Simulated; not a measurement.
## What goes wrong in a band-gap calculation: LiF (Griceite)

A sound PBE run on LiF (Griceite) is set beside faulty ones.

Main program and level: unnamed code; DFT, PBE, plane waves, PAW; PAW set soft_1.

## Step 1: Set-up

Symmetry: Fm-3m, No. 225, cubic system. The conventional cell has a = 4.028 Å, b = 4.028 Å, c = 4.028 Å, α = 90.00°, β = 90.00°, γ = 90.00°. Li has 6 F at 2.01 Å nearest. Nearest to F lie 6 Li at 2.01 Å. Farther neighbours and most contacts between anions are not listed.

The cell and positions come from the Crystallography Open Database and are kept as given unless a step says otherwise.

## Step 2: The sound run: PBE bands

Levels along a band path, at the cheap level, show where the edges lie and whether the meshes to come will hold them.

input.yaml

```yaml
crystal:
  lattice:
    - [0.0, 2.014, 2.014]
    - [2.014, 0.0, 2.014]
    - [2.014, 2.014, 0.0]
  atoms:
    - { symbol: Li, position: [0.0, 0.0, 0.0] }
    - { symbol: F, position: [0.5, 0.5, 0.5] }
kpoints:
  mp_grid: { grid: [10, 10, 10] }
  band_path:
    path:
      - [[0.0, 0.0, 0.0], [0.5, 0.0, 0.5], [0.625, 0.25, 0.625]]
      - [[0.375, 0.375, 0.75], [0.0, 0.0, 0.0], [0.5, 0.5, 0.5], [0.5, 0.25, 0.75], [0.5, 0.0, 0.5]]
    npoints: 10
hamiltonian:
  xc: pbe
  pseudopotentials: { kind: paw, paw: { folder: soft_1 } }
scf:
  occupations: { method: fermi_dirac, width: 0.02 }
  n_extra_bands: 4
output:
  eigenvalues: true
  write_density: true
  write_potential: true
  elf: true
  volumetric_format: npy
```

Command:

```bash
> dft run input.yaml --threads 3 --pin off --max-ram 92160MiB --backend cuda --events-out ev --progress --plain --runs-dir out --devices 1 --max-vram 13GiB
```

Numbers of over 12 decimals in the logs are rounded to 6 here.

The log of the run:

```text
scf.n_extra_bands = 4 over 5 filled bands (N_el = 10.0): the run solves 9 bands
GPUs: using 1 of 1 available (devices: 1).
Engine: dft, x86_64-unknown-linux-gnu
Pseudopotentials: kind: paw
Pseudopotential: Li, paw, valence charge 3, recommended cutoff 420 eV (normal), soft_1/Li.paw
Pseudopotential: F, paw, valence charge 7, recommended cutoff 420 eV (normal), soft_1/F.paw
Functional definition: PBE
  parameter kappa = 0.804
  parameter beta = 0.066725
  exchange = pbe_x(kappa = kappa, mu = beta*pi^2/3)
  correlation = pbe_c(beta = beta)
device memory: the entry about to start is reckoned to put 0.9 GiB on a device that reports 56.1 GiB free (of which the cap on the GPU budget leaves the run 13.0 GiB)
GPU FFT provider: cuFFT
GPU libraries: cuBLAS 13.8.2, cuFFT 12.4.0, cuSOLVER 12.3.4
Crystal: 2 atoms, lattice volume = 16.338 Å³
Basis set: ecut = 420 eV, 331 PW (Γ)
Bands: 9, of which v1, the nominal top of the filled ones, is band 5 counted from 1 (4 counted from 0)
Symmetry: 48 space group operations
Space group: Fm-3m (ITA 225), of the structure as read, at distance tolerance 2.5e-5 Å
k-points: 47 of 1000
Non-local potential: Li, projectors of the file, l = 0: 3, l = 1: 2, l = 2: 1
Non-local potential: F, projectors of the file, l = 0: 2, l = 1: 2, l = 2: 1
PAW form: soft (Blöchl's): semilocal exchange-correlation on the pseudo side does not see the compensation charge
PAW one-centre angular grid: Li, 110 points (default); XC on 96 Gauss nodes
PAW one-centre angular grid: F, 110 points (default); XC on 64 Gauss nodes
Initial density: superposition of atomic densities (chi_scale 0.1, normalization cell, long waves kept (reshape's long-wave potential 0.00 eV rms))
Initial wavefunctions: pseudopotential atomic-orbital guess
GPU buffer pool allocated for 8000 grid points (all kernels)
GPU transforms: local potential and band sums: pruned to the plane-wave sphere, on 18×20×20
Functional: x = pbe(κ = 0.804, μ = 0.219515), c = pbe(β = 0.066725)
SCF iter   1: F=—  HF=-1016.037690 eV  |F-HF|=—  |Δ(HF+E_count)|=         —  Δρ=5.95e-2  dr2=3.05e-1  ethr=3.10e-3  ⟨swp⟩=4.7  Hψ=2647  notcnv=0
preconditioner: auto → none  [insulator: Δε(μ)=8.253 eV  Ē_g=21.871 eV  σ=0.020 eV  W_gap=1.00  n_scr=0 (ndim 8)  ℏωp=26.0 eV  f_vac=0.000  D(μ)=0.00/eV (n_scr^D=0)  ε∞_Penn≈2.4]
SCF iter   2: F=—  HF=-1016.139246 eV  |F-HF|=—  |Δ(HF+E_count)|=   1.02e-1  Δρ=3.22e-2  dr2=8.40e-2  ethr=3.05e-3  ⟨swp⟩=2.0  Hψ=987  notcnv=0
SCF iter   3: F=—  HF=-1016.174665 eV  |F-HF|=—  |Δ(HF+E_count)|=   3.54e-2  Δρ=1.64e-2  dr2=2.14e-2  ethr=8.40e-4  ⟨swp⟩=2.0  Hψ=785  notcnv=0
SCF iter   4: F=—  HF=-1016.173114 eV  |F-HF|=—  |Δ(HF+E_count)|=   1.55e-3  Δρ=1.37e-3  dr2=1.27e-4  ethr=2.14e-4  ⟨swp⟩=2.7  Hψ=751  notcnv=0
SCF iter   5: F=—  HF=-1016.173280 eV  |F-HF|=—  |Δ(HF+E_count)|=   1.66e-4  Δρ=2.68e-4  dr2=7.88e-6  ethr=1.27e-6  ⟨swp⟩=2.3  Hψ=794  notcnv=0
SCF iter   6: F=—  HF=-1016.173307 eV  |F-HF|=—  |Δ(HF+E_count)|=   2.66e-5  Δρ=1.21e-5  dr2=1.35e-8  ethr=1.00e-9  ⟨swp⟩=1.7  Hψ=1237  notcnv=0
SCF iter   7: F=-1016.173307 eV  HF=-1016.173307 eV  |F-HF|=5.19e-10  |Δ(HF+E_count)|=   2.06e-8  Δρ=1.94e-6  dr2=2.00e-10  ethr=1.35e-10  ⟨swp⟩=1.0  Hψ=1269  notcnv=0
SCF 1 converged in 7 iterations: F = -1016.173307 eV  dr2 = 2.00e-10
[...]
device memory: the entry about to start is reckoned to put 0.5 GiB on a device that reports 55.6 GiB free (of which the cap on the GPU budget leaves the run 13.0 GiB)
NSCF: frozen V_eff on 62 k-points, pencils in batches of 32, up to order 44
SCF converged after 7 iterations
Free energy (F): -1016.173307 eV
Harris-Foulkes:  -1016.173307 eV  (|F-HF|=5.19e-10)
Internal energy: -1016.173307 eV  (E = F + TS)
E sigma→0 (E₀):  -1016.173307 eV
Fermi energy:    5.540077 eV
--- Per-component energies (eV) ---
  E_band       = -118.047235
  E_kinetic    = 216.241074
  E_local      = -653.589067  (includes V_loc(G=0)·N_el)
  E_nonlocal   = 67.725506
  E_hartree    = 227.143303
  E_xc         = -87.225473
  E_vxc        = -111.959341  (∫ρ·V_xc dr)
  E_paw        = -229.339990  (= ΣΔE_a)
  E_vpaw       = -90.753159  (= ΣTr[D̂ρ^β])
  E_aug_tail   = 0.001026  (compensation charges beyond the density's cutoff)
  E_ewald      = -557.129686
  E_smearing   = -0.000000  (= −TS)
  E_closure    = 0.000000  (closes the sum)
  Σ components = -1016.173307   (vs F -1016.173307, Δ=0.00e0)
--- Band table (eV; the first three rows and the last of 47) ---
  k-point 0: bands = ["-39.9287", "-19.0021", "0.9617", "0.9617", "0.9617", "10.0567", "24.9216", "24.9216", "24.9216"]
  k-point 1: bands = ["-39.9231", "-18.9636", "0.6743", "0.9391", "0.9391", "10.3498", "22.2499", "23.6753", "23.6753"]
  k-point 2: bands = ["-39.9085", "-18.8603", "-0.0146", "0.8812", "0.8812", "11.0035", "19.7882", "22.1886", "22.1886"]
  k-point 46: bands = ["-39.8544", "-18.3310", "-1.4071", "-0.7933", "0.1487", "15.9078", "16.2295", "18.4145", "20.3178"]
```

The job ended after 4.8 s (1 × NVIDIA H100 80GB HBM3 (shared by 6 runs) with 3 threads of AMD EPYC 7R13 (Zen 3), shared host; peak memory 0.89 GiB).

This step gave:

* filled bands: 5
* gap: 9.094 eV
* valence top at: k = (0.075, 0.075, 0.150)
* conduction bottom at: Γ
* least direct gap: 9.095 eV

The gap is indirect, with the least direct gap 0.001 eV higher.

## Step 3: Faulty input 1

input.yaml, the sections that differ from step 2:

```yaml
kpoints:
  mp_grid: { grid: [10, 10, 10] }
  band_path:
    path:
      - [0.0, 0.0, 0.0]
      - [0.5, 0.0, 0.5]
      - [0.625, 0.25, 0.625]
      - [0.375, 0.375, 0.75]
      - [0.5, 0.5, 0.5]
      - [0.5, 0.25, 0.75]
      - [0.075, 0.075, 0.15]
    npoints: 1
scf:
  occupations: { method: fixed }
  n_extra_bands: 4
  max_iter: 2
# crystal, hamiltonian, output: as in step 2
```

The log of the run:

```text
scf.n_extra_bands = 4 over 5 filled bands (N_el = 10.0): the run solves 9 bands
GPUs: using 1 of 1 available (devices: 1).
[... 9 set-up lines left out ...]
device memory: the entry about to start is reckoned to put 0.9 GiB on a device that reports 46.4 GiB free (of which the cap on the GPU budget leaves the run 13.0 GiB)
GPU FFT provider: cuFFT
GPU libraries: cuBLAS 13.8.2, cuFFT 12.4.0, cuSOLVER 12.3.4
Crystal: 2 atoms, lattice volume = 16.338 Å³
Basis set: ecut = 420 eV, 331 PW (Γ)
Bands: 9, of which v1, the nominal top of the filled ones, is band 5 counted from 1 (4 counted from 0)
[... 2 set-up lines left out ...]
k-points: 47 of 1000
[... 7 set-up lines left out ...]
GPU buffer pool allocated for 8000 grid points (all kernels)
GPU transforms: local potential and band sums: pruned to the plane-wave sphere, on 18×20×20
[... 1 set-up line left out ...]
iter 1 solved again at ethr=3.05e-3 eV; its pass at ethr=3.10e-3 eV (dr2=3.05e-1 eV) is discarded
SCF iter   1: F=—  HF=-1016.037776 eV  |F-HF|=—  |Δ(HF+E_count)|=         —  Δρ=5.95e-2  dr2=3.06e-1  ethr=3.05e-3  ⟨swp⟩=2.9  Hψ=5570  notcnv=0
preconditioner: auto → none  [insulator: Δε(μ)=8.253 eV  Ē_g=21.871 eV  n_scr=0 (ndim 8)  ℏωp=26.0 eV  f_vac=0.000  ε∞_Penn≈2.4]
SCF iter   2: F=—  HF=-1016.139359 eV  |F-HF|=—  |Δ(HF+E_count)|=   1.02e-1  Δρ=3.23e-2  dr2=8.43e-2  ethr=3.05e-3  ⟨swp⟩=4.0  Hψ=2829  notcnv=0
Error: did not converge after 2 iterations: dr2 = 8.43e-2 (threshold 1.00e-7), under the density mixer `msr1`, which `scf.mixing.algorithm: auto` chose by the deck's other keys (type `scf.mixing.algorithm: msr1` to keep it); at k-index 0, counted from 0 in this SCF's own list of k-points, the highest band that the last eigensolve's fill by count filled, 0.699752 eV, and the lowest that it left empty, 9.630750 eV, lay [...]
```

Wall time 5.6 s (1 × NVIDIA H100 80GB HBM3 (shared by 6 runs) with 3 threads); peak memory 0.85 GiB.

Question: What is the fault?

No converged result was reached; the numbers in the log don't describe the system.

The program's message: “Error: did not converge after 2 iterations: dr2 = 8.43e-2 (threshold 1.00e-7), under the density mixer `msr1`, which `scf.mixing.algorithm: auto` chose by the deck's other keys (type `scf.mixing.algor …”

The fault: too few SCF iterations. The loop ends before the density is self-consistent.

## Step 4: Faulty input 2

input.yaml, the sections that differ from step 3:

```yaml
kpoints:
  mp_grid: { grid: [10, 10, 10] }
  KSPACING: 0.2
scf:
  occupations: { method: fixed }
  n_extra_bands: 4
output:
  eigenvalues: true
# crystal, hamiltonian: as in step 3
```

Command:

```bash
> dft run input.yaml --threads 3 --pin off --max-ram 92160MiB --backend cpu --events-out ev --progress --plain --runs-dir out
```

The log of the run:

```text
Error: YAML parse error: error: line 11 column 3: unknown field `KSPACING`, expected one of mp_grid, list, band_path, initial_grid, further_shifts
  --> <input>:11:3
   |
 9 | kpoints:
10 |   mp_grid: { grid: [10, 10, 10] }
11 |   KSPACING: 0.2
   |   ^ unknown field `KSPACING`, expected one of mp_grid, list, band_path, initial_grid, further_shifts
12 | hamiltonian:
13 |   xc: pbe
   |
```

Wall time 0.04 s (3 threads); peak memory 0.026 GiB.

Q: What is wrong here?

The run ended with an error.

The program's message: “Error: YAML parse error: error: line 11 column 3: unknown field `KSPACING`, expected one of mp_grid, list, band_path, initial_grid, further_shifts”

The fault: a key or word of another program. The word belongs to another program; here the wavefunction cutoff is basis.ecutwfc, the mesh kpoints.mp_grid and the screened hybrid hse06.

## Step 5: Faulty input 3

input.yaml, the sections that differ from step 4:

```yaml
kpoints:
  mp_grid: { grid: [10, 10, 10] }
  band_path:
    path:
      - [0.0, 0.0, 0.0]
      - [0.5, 0.0, 0.5]
      - [0.625, 0.25, 0.625]
      - [0.375, 0.375, 0.75]
      - [0.5, 0.5, 0.5]
      - [0.5, 0.25, 0.75]
      - [0.075, 0.075, 0.15]
    npoints: 1
scf:
  occupations: { method: fermi_dirac, width: 0.05 }
  n_extra_bands: 4
  max_iter: 60
total_charge: 2
# crystal, hamiltonian, output: as in step 4
```

Command:

```bash
> dft run input.yaml --threads 3 --pin off --max-ram 92160MiB --backend cuda --events-out ev --progress --plain --runs-dir out --devices 1 --max-vram 13GiB
```

The log of the run:

```text
[...]
GPUs: using 1 of 1 available (devices: 1).
[...]
GPU FFT provider: cuFFT
GPU libraries: cuBLAS 13.8.2, cuFFT 12.4.0, cuSOLVER 12.3.4
Crystal: 2 atoms, lattice volume = 16.338 Å³
Basis set: ecut = 420 eV, 331 PW (Γ)
Bands: 8, of which v1, the nominal top of the filled ones, is band 4 counted from 1 (3 counted from 0)
[... 1 set-up line left out ...]
[...]
k-points: 47 of 1000
[...]
GPU buffer pool allocated for 8000 grid points (all kernels)
[...]
SCF iter   1: F=—  HF=-1012.526560 eV  |F-HF|=—  |Δ(HF+E_count)|=         —  Δρ=3.12e-1  dr2=7.07e0  ethr=3.10e-3  ⟨swp⟩=4.1  Hψ=2468  notcnv=0
[...]
SCF iter   7: F=-1011.584513 eV  HF=-1011.584513 eV  |F-HF|=2.82e-9  |Δ(HF+E_count)|=   1.21e-7  Δρ=4.07e-6  dr2=1.07e-9  ethr=1.25e-9  ⟨swp⟩=3.0  Hψ=1756  notcnv=0
SCF 1 converged in 7 iterations: F = -1011.584513 eV  dr2 = 1.07e-9
[...]
NSCF: frozen V_eff on 7 k-points
SCF converged after 7 iterations
Free energy (F): -1011.584513 eV
[...]
Internal energy: -1011.516442 eV  (E = F + TS)
E sigma→0 (E₀):  -1011.550478 eV
Entropy (-TS):   -0.068071 eV (-34.035 meV/atom)
Fermi energy:    -6.246694 eV
[...]
--- Band table (eV; the first three rows and the last of 47) ---
[...]
```

Wall time 5.4 s (1 × NVIDIA H100 80GB HBM3 (shared by 6 runs) with 3 threads); peak memory 0.88 GiB.

It printed:

| Item | Value |
| --- | --- |
| Fermi energy | -6.247 eV |
| gap | -0.4170 eV |
| least direct gap | 0 eV |

Question: What is the fault?

The run ended normally, though the input holds a fault or crude settings.

The fault: a charged cell. The added or removed charge fills or empties states, and the cell is no longer the neutral crystal; it is another system. The gap by band count reads -0.42 eV (the bands overlap) against 9.09 eV.

## Step 6: Faulty input 4

input.yaml, as its differences from that of step 5:

```diff
@@ -24,7 +24,5 @@
 scf:
-  occupations: { method: fermi_dirac, width: 0.05 }
-  n_extra_bands: 4
-  max_iter: 60
+  occupations: { method: fermi_dirac, width: 1.0 }
+  n_extra_bands: 12
 output:
   eigenvalues: true
-total_charge: 2
```

The log of the run:

```text
[...]
GPUs: using 1 of 1 available (devices: 1).
[...]
GPU FFT provider: cuFFT
GPU libraries: cuBLAS 13.8.2, cuFFT 12.4.0, cuSOLVER 12.3.4
Crystal: 2 atoms, lattice volume = 16.338 Å³
Basis set: ecut = 420 eV, 331 PW (Γ)
Bands: 17, of which v1, the nominal top of the filled ones, is band 5 counted from 1 (4 counted from 0)
[... 1 set-up line left out ...]
[...]
k-points: 47 of 1000
[...]
GPU buffer pool allocated for 8000 grid points (all kernels)
[...]
SCF iter   1: F=—  HF=-1016.057606 eV  |F-HF|=—  |Δ(HF+E_count)|=         —  Δρ=5.98e-2  dr2=3.12e-1  ethr=3.10e-3  ⟨swp⟩=4.7  Hψ=3709  notcnv=0
[...]
SCF iter   6: F=-1016.186950 eV  HF=-1016.186950 eV  |F-HF|=3.27e-11  |Δ(HF+E_count)|=   9.21e-8  Δρ=4.45e-6  dr2=2.59e-9  ethr=1.00e-9  ⟨swp⟩=5.1  Hψ=3266  notcnv=0
SCF 1 converged in 6 iterations: F = -1016.186950 eV  dr2 = 2.59e-9
[...]
SCF converged after 6 iterations
Free energy (F): -1016.186950 eV
[...]
Internal energy: -1016.094391 eV  (E = F + TS)
E sigma→0 (E₀):  -1016.140670 eV
Entropy (-TS):   -0.092559 eV (-46.280 meV/atom)
Fermi energy:    6.824424 eV
[...]
--- Band table (eV; the first three rows and the last of 47) ---
  k-point 0: bands = [... 1 lower, -19.0206, 0.9429, 0.9429, 0.9429, 10.0453, 24.9190, 24.9190, 24.9190, ... 8 higher]
  k-point 1: bands = [... 1 lower, -18.9822, 0.6559, 0.9203, 0.9203, 10.3382, 22.2424, 23.6713, 23.6713, ... 8 higher]
  k-point 2: bands = [... 1 lower, -18.8791, -0.0320, 0.8624, 0.8624, 10.9918, 19.7785, 22.1848, 22.1848, ... 8 higher]
  k-point 46: bands = [... 1 lower, -18.3505, -1.4227, -0.8097, 0.1310, 15.8938, 16.2166, 18.4094, 20.3107, ... 8 higher]
```

Wall time 6.7 s (1 × NVIDIA H100 80GB HBM3 (shared by 6 runs) with 3 threads); peak memory 0.88 GiB; 3.9 s of CPU time.

It printed:

- Fermi energy: 6.824 eV
- gap: 9.101 eV
- least direct gap: 9.102 eV

Question: What is wrong here?

The run ended normally, though the input holds a fault or crude settings.

The fault: smearing of electronvolts. Such a width moves electrons across the gap and changes the density. The gap by band count reads 9.10 eV against 9.09 eV.

## Step 7: What came out

| Quantity | Value |
| --- | --- |
| sound run | gap 9.09 eV |
| too few SCF iterations | not converged |
| a key or word of another program | refused |
| a charged cell | converged, gap -0.42 eV |
| smearing of electronvolts | converged, gap 9.10 eV |

**Reading.** 2 of the 4 faulty inputs ran to the end and printed a gap: a normal exit is no proof of a sound input, and warnings, forces and pressure in the log are worth a look. One did no harm to the gap here: smearing of electronvolts.

[Paths, hosts, dates, memory and timing lines, banners, echoed tables and standing remarks are left out of the program output.]

[Logs are printed without paths, hosts, clocks, repeated set-up lines and the standing remarks that a program may print on its own settings, such as how far it seeks lower states.]

[Runs of the session that timed out or met a known fault of the program may be left out.]

[Cells called generated may have been cut or substituted from an entry of the Crystallography Open Database or the Materials Project.]

[Hosts, paths, dates, database ids (printed as entryN), source tags and the programs' standing remarks are cut or masked in the printed files.]
